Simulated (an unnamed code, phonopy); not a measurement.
## RbCl: free energy at 0 K against volume, fitted and tested on a withheld row

The database entry behind the starting cell differs from later determinations by our own check (about 0.5 % short), so it need not match the best structure at ambient conditions.

System: RbCl, 1 Rb and 1 Cl in the cell, space group Fm-3m. From the study “How RbCl (Fm-3m) expands on warming”.

Method: DFT LDA, scalar-relativistic, plane waves, PAW (unnamed code). The cutoff lies under the value recommended for these files.

Computed values, one withheld:

```
volume (Å³/atom)  free energy at 0 K (meV/atom)
          32.431                           1.04
           32.92                           1.04
          33.511                           2.29
          34.065                              ?
          34.627                           7.88
```

What free energy at 0 K should the row at volume = 34.065 Å³/atom hold? Fit a suitable law to the other rows.

**Law.** Energy against volume follows the Birch–Murnaghan form, which is a polynomial in the Eulerian strain: second order (which fixes B′ at 4), a parabola in t = (V/33.511)^(−2/3) − 1. In symbols, E = c0 + c1 t + c2 t², with free energy at 0 K in meV/atom.

**Fit.** Least squares on 4 rows gives c0 = 2.2841, c1 = -158.896 and c2 = 4637.56.

| volume (Å³/atom) | t | computed | fit | computed − fit |
| --- | --- | --- | --- | --- |
| 32.431 | 0.02208 | 1.04 | 1.037 | 0.003 |
| 32.92 | 0.011933 | 1.04 | 1.048 | -0.008 |
| 33.511 | 0 | 2.29 | 2.284 | 0.006 |
| 34.627 | -0.021603 | 7.88 | 7.881 | -0.001 |

The slope vanishes at t = 0.01713, so the minimum lies at V = 33.511 × (1 + t)^(−3/2) = 32.67 Å³/atom. There B = V d²E/dV² = (4/9)(1 + t)² (d²E/dt²) / V = 20.9 GPa.

**Prediction.** At volume = 34.065 Å³/atom, t = -0.010872, so the law predicts 4.560 meV/atom. The computed value is 4.55 meV/atom, 0.010 below the prediction. The row lies between fitted rows, so this is an interpolation.

Wall times in the study that this comes from, which may hold more runs than are used here (unnamed code, LDA, RbCl, 2 atoms), all on 4 threads of Intel Xeon Platinum 8375C at 2.90GHz (Ice Lake), shared host:

| run | k-mesh | cutoff | q-mesh | wall time |
| --- | --- | --- | --- | --- |
| SCF | 6×6×6 | 420 eV | – | 1.9 s |
| cell relaxation | 6×6×6 | 420 eV | – | 2 s |
| cell relaxation | 8×8×8 | 420 eV | – | 1.2 s |
| DFPT phonons and thermal expansion | 8×8×8 | 487.2 eV | 1×1×1 | 48 s |
| DFPT phonons and thermal expansion | 4×4×4 | 487.2 eV | 4×4×4 | 2.5 min |
| cell relaxation | 8×8×8 | 320 eV | – | 0.79 s |
| DFPT phonons and thermal expansion | 8×8×8 | 320 eV | 4×4×4 | 5.9 min |

[Logs are printed without paths, hosts, clocks, repeated set-up lines and the standing remarks that a program may print on its own settings, such as how far it seeks lower states.]

[Hosts, paths, dates, database ids (printed as entryN), source tags and the programs' standing remarks are cut or masked in the printed files.]

[A step with changed settings may run another functional than the one named; its input shows which.]
